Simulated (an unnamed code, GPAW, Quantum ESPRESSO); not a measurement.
# Angle-resolved view of monolayer VO2F, part 6 of 10

Aim: the bands that angle-resolved photoemission would see on monolayer VO2F, and the vacuum level.

unnamed code, Quantum ESPRESSO 7.5 and GPAW 26.7.0; DFT, PBEsol+U, plane-wave PAW, default files, scalar-relativistic (the session's first sound run).

So far, gap on the k-mesh (eV): step 3 (relaxation, PBEsol+U) 2.64; step 4 (bands by layer, PBEsol+U) 2.64; step 5 (with LDA, LDA+U) 2.58; step 6 (Quantum ESPRESSO: self-consistent run) 2.63.

### 8. Projected DOS and spectra

Level of this step: DFT, PBEsol+U, plane waves, ultrasoft GBRV pseudopotentials, scalar-relativistic (Quantum ESPRESSO).

projwfc.x splits the states by atom and shell, which the spectra need, since each shell has its own cross section.

Contents of projwfc.in:

```
&projwfc
  prefix = 'pes'
  outdir = './tmp'
  filpdos = 'pes'
  ngauss = 0
  degauss = 0.00882
  DeltaE = 0.05
  Emin = -34.82
  Emax = 7.18
/
```

The run is started by

```console
> OMP_NUM_THREADS=1 mpirun -n 4 projwfc.x -in projwfc.in > projwfc.out
```

Output:

```text
[banner, memory and clock lines left out]
Program PROJWFC v.7.5 starts

          URL

     ./tmp/pes.save/

     IMPORTANT: XC functional enforced from input :
     Exchange-correlation= PBESOL
                           (   1   4  10   8   0   0   0)
     Any further DFT definition will be discarded
     Please, verify this is what you really want

     Check: negative core charge=   -0.000001

     negative rho (up, down):  2.279E-04 2.279E-04

     Adding external electric field

     Computed dipole along edir(3) :
        Dipole               -0.1810 Ry au,         -0.4601 Debye
        Dipole field         -0.0015 Ry au,

        Potential amp.        0.0946 Ry
        Total length         31.6625 bohr

     Adding external electric field

     Computed dipole along edir(3) :
        Dipole               -0.1810 Ry au,         -0.4601 Debye
        Dipole field         -0.0015 Ry au,

        Potential amp.        0.0946 Ry
        Total length         31.6625 bohr

     Gaussian broadening (read from input): ngauss,degauss=   0    0.008820

     Calling projwave ....
     one sub-group per band group will be used

     linear algebra parallelized on   4 procs

  Problem Sizes
  natomwfc =           22
  nx       =           11
  nbnd     =           25
  nkstot   =           52
  npwx     =         1669
  nkb      =           52

     Atomic states used for projection
     (read from pseudopotential files):

     state #   1: atom   1 (F  ), wfc  1 (l=0 m= 1)
     state #   2: atom   1 (F  ), wfc  2 (l=1 m= 1)
     state #   3: atom   1 (F  ), wfc  2 (l=1 m= 2)
     state #   4: atom   1 (F  ), wfc  2 (l=1 m= 3)
     state #   5: atom   2 (O  ), wfc  1 (l=0 m= 1)
     state #   6: atom   2 (O  ), wfc  2 (l=1 m= 1)
     state #   7: atom   2 (O  ), wfc  2 (l=1 m= 2)
     state #   8: atom   2 (O  ), wfc  2 (l=1 m= 3)
     state #   9: atom   3 (V  ), wfc  1 (l=0 m= 1)
     state #  10: atom   3 (V  ), wfc  2 (l=1 m= 1)
     state #  11: atom   3 (V  ), wfc  2 (l=1 m= 2)
     state #  12: atom   3 (V  ), wfc  2 (l=1 m= 3)
     state #  13: atom   3 (V  ), wfc  3 (l=0 m= 1)
     state #  14: atom   3 (V  ), wfc  4 (l=2 m= 1)
     state #  15: atom   3 (V  ), wfc  4 (l=2 m= 2)
     state #  16: atom   3 (V  ), wfc  4 (l=2 m= 3)
     state #  17: atom   3 (V  ), wfc  4 (l=2 m= 4)
     state #  18: atom   3 (V  ), wfc  4 (l=2 m= 5)
     state #  19: atom   4 (O  ), wfc  1 (l=0 m= 1)
     state #  20: atom   4 (O  ), wfc  2 (l=1 m= 1)
     state #  21: atom   4 (O  ), wfc  2 (l=1 m= 2)
     state #  22: atom   4 (O  ), wfc  2 (l=1 m= 3)

 k =   0.0000000000  0.0000000000  0.0000000000
==== e(   1) =   -69.88213 eV ====
     psi = 0.974*[#   9]+0.007*[#   8]+0.004*[#   2]+0.003*[#  19]+0.003*[#   5]
          +0.003*[#  20]+0.002*[#  13]
    |psi|^2 = 1.000
==== e(   2) =   -44.01951 eV ====
     psi = 0.967*[#  10]+0.010*[#   1]+0.008*[#   2]+0.007*[#  12]+0.004*[#  19]
          +0.002*[#   6]
    |psi|^2 = 1.000
==== e(   3) =   -43.94555 eV ====
     psi = 0.952*[#  12]+0.021*[#   8]+0.014*[#   5]+0.008*[#  10]+0.002*[#  19]

    |psi|^2 = 1.000
==== e(   4) =   -43.77636 eV ====
     psi = 0.983*[#  11]+0.015*[#  21]+0.001*[#   7]
    |psi|^2 = 1.000
==== e(   5) =   -26.93659 eV ====
     psi = 0.909*[#   1]+0.043*[#  13]+0.023*[#  14]+0.011*[#  10]+0.005*[#   2]
          +0.004*[#  16]+0.002*[#   9]
    |psi|^2 = 0.999
==== e(   6) =   -22.38980 eV ====
     psi = 0.665*[#  19]+0.159*[#  13]+0.111*[#   5]+0.024*[#  14]+0.012*[#  17]
          +0.009*[#   9]+0.006*[#   1]+0.004*[#  20]+0.004*[#  10]+0.003*[#  16]
          +0.001*[#  22]
    |psi|^2 = 0.998
==== e(   7) =   -21.30874 eV ====
     psi = 0.684*[#   5]+0.149*[#  19]+0.110*[#  17]+0.019*[#  13]+0.017*[#  12]
          +0.013*[#  14]+0.003*[#   8]
    |psi|^2 = 0.999
==== e(   8) =    -9.57062 eV ====
     psi = 0.642*[#   2]+0.175*[#  14]+0.063*[#  20]+0.029*[#   4]+0.025*[#  16]
          +0.024*[#   1]+0.011*[#   6]+0.007*[#  17]+0.006*[#   8]+0.004*[#  13]
          +0.003*[#  10]+0.002*[#  19]
    |psi|^2 = 0.994
==== e(   9) =    -9.45267 eV ====
     psi = 0.542*[#  21]+0.289*[#  15]+0.080*[#   3]+0.076*[#  18]+0.007*[#  11]
          +0.003*[#   7]
    |psi|^2 = 0.998
==== e(  10) =    -8.81386 eV ====
     psi = 0.331*[#  20]+0.187*[#   4]+0.109*[#  16]+0.108*[#   2]+0.097*[#  17]
          +0.068*[#  22]+0.044*[#  14]+0.024*[#  19]+0.018*[#   8]+0.006*[#   6]
          +0.002*[#   9]+0.001*[#  13]+0.001*[#  12]
    |psi|^2 = 0.997
==== e(  11) =    -8.58239 eV ====
     psi = 0.526*[#   4]+0.152*[#  20]+0.095*[#   6]+0.072*[#  17]+0.058*[#  16]
          +0.051*[#  22]+0.016*[#  19]+0.009*[#   2]+0.005*[#   8]+0.002*[#   5]
          +0.002*[#   9]+0.002*[#  10]+0.001*[#   1]+0.001*[#  13]
    |psi|^2 = 0.993
==== e(  12) =    -7.92373 eV ====
     psi = 0.370*[#   8]+0.333*[#  22]+0.144*[#   6]+0.072*[#  16]+0.028*[#  20]
          +0.015*[#   4]+0.012*[#  12]+0.006*[#   2]+0.003*[#   9]+0.003*[#   5]
          +0.002*[#  14]+0.001*[#  10]+0.001*[#  13]+0.001*[#  17]
    |psi|^2 = 0.991
==== e(  13) =    -7.92216 eV ====
     psi = 0.819*[#   3]+0.086*[#  21]+0.074*[#  18]+0.007*[#   7]+0.007*[#  15]
          +0.003*[#  11]
    |psi|^2 = 0.996
==== e(  14) =    -7.22627 eV ====
     psi = 0.358*[#   8]+0.272*[#   6]+0.090*[#   2]+0.077*[#  17]+0.070*[#   4]
          +0.026*[#   5]+0.026*[#  14]+0.024*[#  16]+0.021*[#  22]+0.011*[#  20]
          +0.004*[#  19]+0.004*[#   9]+0.004*[#  12]+0.002*[#  10]
    |psi|^2 = 0.990
==== e(  15) =    -6.77708 eV ====
     psi = 0.731*[#   7]+0.186*[#  18]+0.036*[#  21]+0.024*[#   3]+0.015*[#  15]
          +0.004*[#  11]
    |psi|^2 = 0.996
==== e(  16) =    -6.55852 eV ====
     psi = 0.347*[#  22]+0.275*[#   6]+0.151*[#  20]+0.082*[#   4]+0.041*[#   8]
          +0.035*[#  14]+0.029*[#  17]+0.016*[#  16]+0.011*[#   5]+0.004*[#   2]

    |psi|^2 = 0.992
[...]
psi = 0.469*[#  18]+0.268*[#  15]+0.198*[#   7]+0.055*[#   3]+0.004*[#  21]

[...]
+0.015*[#   8]+0.009*[#  22]+0.009*[#   2]+0.008*[#  19]+0.007*[#  17]
          +0.002*[#   5]+0.001*[#  13]
[...]
+0.021*[#  22]+0.019*[#   1]+0.018*[#   6]+0.012*[#   4]+0.011*[#   5]
          +0.006*[#  13]+0.003*[#  17]+0.002*[#  19]
[...]
+0.018*[#   5]+0.011*[#  13]+0.009*[#  14]+0.003*[#   4]+0.003*[#   2]
          +0.002*[#  12]+0.001*[#  16]
[...]
+0.003*[#  11]
[...]
+0.003*[#   2]+0.002*[#   8]+0.002*[#  22]
[...]
+0.002*[#  17]+0.001*[#  14]
[...]
+0.003*[#  19]+0.002*[#  12]+0.001*[#  14]
[...]
+0.006*[#  19]+0.001*[#  22]
[...]
+0.006*[#   4]+0.003*[#  16]+0.002*[#  12]
[...]
psi = 0.005*[#  16]+0.002*[#  13]
[...]
+0.003*[#  17]+0.002*[#   1]
[...]
k =   0.0000000000 -0.3785668599  0.0000000000
[...]
+0.003*[#  20]+0.001*[#   1]+0.001*[#  22]
[...]
psi = 0.983*[#  11]+0.016*[#  21]+0.001*[#   7]
[...]
+0.005*[#  16]+0.002*[#   9]
[...]
+0.006*[#  22]+0.003*[#   9]+0.002*[#   8]+0.001*[#   4]
[...]
+0.003*[#  10]+0.002*[#   9]+0.002*[#  22]
[...]
+0.008*[#   9]+0.003*[#  10]+0.002*[#   5]+0.001*[#   1]
[...]
+0.004*[#  12]+0.002*[#  14]+0.001*[#   9]+0.001*[#  10]
[...]
+0.002*[#  12]+0.001*[#   9]
[...]
+0.006*[#   4]+0.002*[#  22]
[...]
+0.006*[#   4]+0.002*[#  12]+0.002*[#  16]
[...]
+0.004*[#  14]+0.003*[#   1]+0.002*[#  16]+0.001*[#   9]
[...]
k =   0.1250000000  0.0000000000  0.0000000000
[...]
+0.003*[#  20]+0.002*[#  21]+0.001*[#  13]
[...]
+0.003*[#  11]+0.003*[#  16]+0.002*[#  18]+0.001*[#  22]
[...]
+0.013*[#  14]+0.003*[#   8]+0.001*[#  15]
[...]
+0.005*[#  19]+0.002*[#  18]+0.001*[#  12]+0.001*[#   3]
[...]
+0.004*[#  19]+0.004*[#  12]+0.002*[#  18]+0.001*[#  10]
[...]
psi = 0.002*[#  13]
[...]
psi = 0.042*[#  13]+0.005*[#   5]+0.004*[#  19]+0.002*[#   1]
[...]
k =   0.1250000000  0.1261889533  0.0000000000
[...]
psi = 0.003*[#  13]+0.002*[#  16]
[...]
k =   0.1250000000  0.2523779066  0.0000000000
[...]
psi = 0.005*[#  16]+0.003*[#  13]
[...]
k =   0.1250000000 -0.3785668599  0.0000000000
[...]
k =   0.1250000000 -0.2523779066  0.0000000000
[...]
psi = 0.005*[#  16]+0.003*[#  13]
[...]
k =   0.1250000000 -0.1261889533  0.0000000000
[...]
psi = 0.003*[#  13]+0.002*[#  16]
[...]
k =   0.2500000000  0.0000000000  0.0000000000
[...]
psi = 0.007*[#  13]+0.002*[#  15]
[...]
psi = 0.034*[#  13]+0.003*[#   5]+0.002*[#  19]+0.001*[#   1]
[...]
k =   0.2500000000  0.1261889533  0.0000000000
[...]
psi = 0.007*[#  13]+0.002*[#  16]+0.001*[#  15]
[...]
psi = 0.033*[#  13]+0.003*[#   5]+0.002*[#  19]+0.001*[#   1]
[...]
k =   0.2500000000  0.2523779066  0.0000000000
[...]
psi = 0.004*[#  13]+0.003*[#  16]
[...]
k =   0.2500000000 -0.3785668599  0.0000000000
[...]
k =   0.2500000000 -0.2523779066  0.0000000000
[...]
psi = 0.004*[#  13]+0.003*[#  16]
[...]
k =   0.2500000000 -0.1261889533  0.0000000000
[...]
[... cut ...]
6]+0.009*[#   7]+0.004*[#   9]+0.003*[#  22]+0.003*[#  19]
[...]
+0.005*[#   7]+0.002*[#  20]+0.002*[#   3]
[...]
psi = 0.007*[#  13]+0.002*[#  15]
[...]
psi = 0.034*[#  13]+0.003*[#   5]+0.002*[#  19]+0.001*[#   1]
[...]
k =   0.2500000000  0.1261889533  0.0000000000
[...]
+0.002*[#  19]+0.002*[#  20]+0.001*[#   1]
[...]
+0.002*[#  19]+0.002*[#  21]+0.002*[#   6]
[...]
+0.002*[#  18]+0.001*[#   5]+0.001*[#   9]
[...]
+0.002*[#  12]+0.001*[#   9]+0.001*[#  13]
[...]
+0.002*[#  19]
[...]
+0.001*[#   5]+0.001*[#  11]
[...]
+0.001*[#   8]+0.001*[#  10]
[...]
+0.003*[#  16]+0.002*[#   1]
[...]
+0.001*[#  22]+0.001*[#   3]
[...]
psi = 0.007*[#  13]+0.002*[#  16]+0.001*[#  15]
[...]
psi = 0.033*[#  13]+0.003*[#   5]+0.002*[#  19]+0.001*[#   1]
[...]
k =   0.2500000000  0.2523779066  0.0000000000
[...]
+0.002*[#  19]+0.002*[#  21]+0.001*[#   6]
[...]
+0.002*[#  19]
[...]
+0.005*[#  16]+0.001*[#   9]
[...]
+0.001*[#  18]
[...]
+0.004*[#   5]+0.003*[#  10]
[...]
+0.008*[#   1]+0.007*[#  14]+0.007*[#   5]
[...]
+0.001*[#   1]
[...]
+0.002*[#  11]+0.002*[#  12]+0.001*[#  14]+0.001*[#  22]
[...]
+0.001*[#  12]+0.001*[#  13]
[...]
+0.003*[#  14]+0.002*[#   5]+0.002*[#  10]+0.001*[#  17]
[...]
+0.009*[#  19]+0.005*[#   7]+0.004*[#  22]+0.002*[#   2]
[...]
+0.014*[#   3]+0.005*[#   8]+0.005*[#   4]+0.003*[#  22]+0.001*[#  13]

[...]
+0.059*[#  17]+0.031*[#  21]+0.024*[#  15]+0.014*[#   1]+0.014*[#  18]
          +0.003*[#  13]+0.003*[#  19]+0.003*[#  22]+0.002*[#   7]+0.002*[#   3]
          +0.001*[#  10]
[...]
+0.026*[#  13]+0.017*[#   5]+0.014*[#  19]+0.013*[#  18]+0.012*[#   4]
          +0.011*[#  20]+0.009*[#   2]+0.005*[#   1]+0.004*[#   7]+0.004*[#  12]
          +0.001*[#  15]
[...]
+0.003*[#  17]+0.002*[#   9]+0.003*[#  21]+0.002*[#  14]+0.002*[#   7]
          +0.002*[#  18]+0.002*[#  15]+0.001*[#  22]+0.001*[#  16]
[...]
psi = 0.267*[#  13]+0.015*[#   8]+0.014*[#  19]+0.012*[#   5]+0.006*[#   1]
          +0.003*[#  17]+0.003*[#   9]+0.002*[#   7]+0.002*[#  18]+0.002*[#  21]
          +0.001*[#  14]+0.001*[#  20]+0.001*[#   3]+0.001*[#  16]
[...]
==== e(  24) =     4.39721 eV ====
     psi = 0.004*[#  13]+0.003*[#  16]
    |psi|^2 = 0.011
==== e(  25) =     5.62170 eV ====
     psi = 0.041*[#  13]+0.003*[#  16]+0.002*[#   8]+0.002*[#  19]+0.002*[#   5]
          +0.001*[#   1]
    |psi|^2 = 0.056

 k =   0.2500000000 -0.3785668599  0.0000000000
==== e(   1) =   -69.87634 eV ====
     psi = 0.962*[#   9]+0.015*[#   8]+0.008*[#  21]+0.004*[#   2]+0.003*[#   5]
          +0.003*[#  13]+0.002*[#  19]+0.002*[#  20]+0.001*[#   1]
    |psi|^2 = 1.000
==== e(   2) =   -44.01206 eV ====
     psi = 0.952*[#  10]+0.013*[#  12]+0.010*[#   1]+0.010*[#  11]+0.008*[#   2]
          +0.002*[#  19]+0.002*[#  21]+0.001*[#   6]
    |psi|^2 = 1.000
==== e(   3) =   -43.94880 eV ====
     psi = 0.935*[#  12]+0.020*[#  11]+0.017*[#   5]+0.011*[#   8]+0.010*[#  10]
          +0.002*[#  19]
    |psi|^2 = 1.000
==== e(   4) =   -43.86792 eV ====
     psi = 0.945*[#  11]+0.017*[#  12]+0.013*[#  10]+0.010*[#  21]+0.007*[#  19]
          +0.003*[#  20]+0.002*[#  13]+0.001*[#   7]+0.001*[#  22]
    |psi|^2 = 1.000
==== e(   5) =   -26.88833 eV ====
     psi = 0.922*[#   1]+0.028*[#  13]+0.025*[#  14]+0.011*[#  10]+0.005*[#   2]
          +0.005*[#  16]+0.001*[#   9]
    |psi|^2 = 0.999
==== e(   6) =   -21.94525 eV ====
     psi = 0.850*[#  19]+0.058*[#  13]+0.027*[#  17]+0.025*[#  15]+0.011*[#  11]
          +0.009*[#  18]+0.005*[#  14]+0.003*[#  20]+0.002*[#  10]+0.002*[#   9]
          +0.002*[#  16]+0.002*[#   8]+0.001*[#   1]+0.001*[#  22]
    |psi|^2 = 0.999
==== e(   7) =   -21.158
```

This step gave:

| Quantity | Value |
| --- | --- |
| gap from the DOS mesh | 2.634 eV |
| share of occupied states in no projected shell | 0.0043 of the occupied states in the window |

[end of part 6 of 10]

[Logs are printed without paths, hosts, clocks, repeated set-up lines and the standing remarks that a program may print on its own settings, such as how far it seeks lower states.]

[Hosts, paths, dates, database ids (printed as entryN), source tags and the programs' standing remarks are cut or masked in the printed files.]

[Maps of the electrostatic potential energy from the unnamed code leave out the sawtooth potential of an applied field or a dipole correction, so their vacuum need not be flat; work functions include it.]
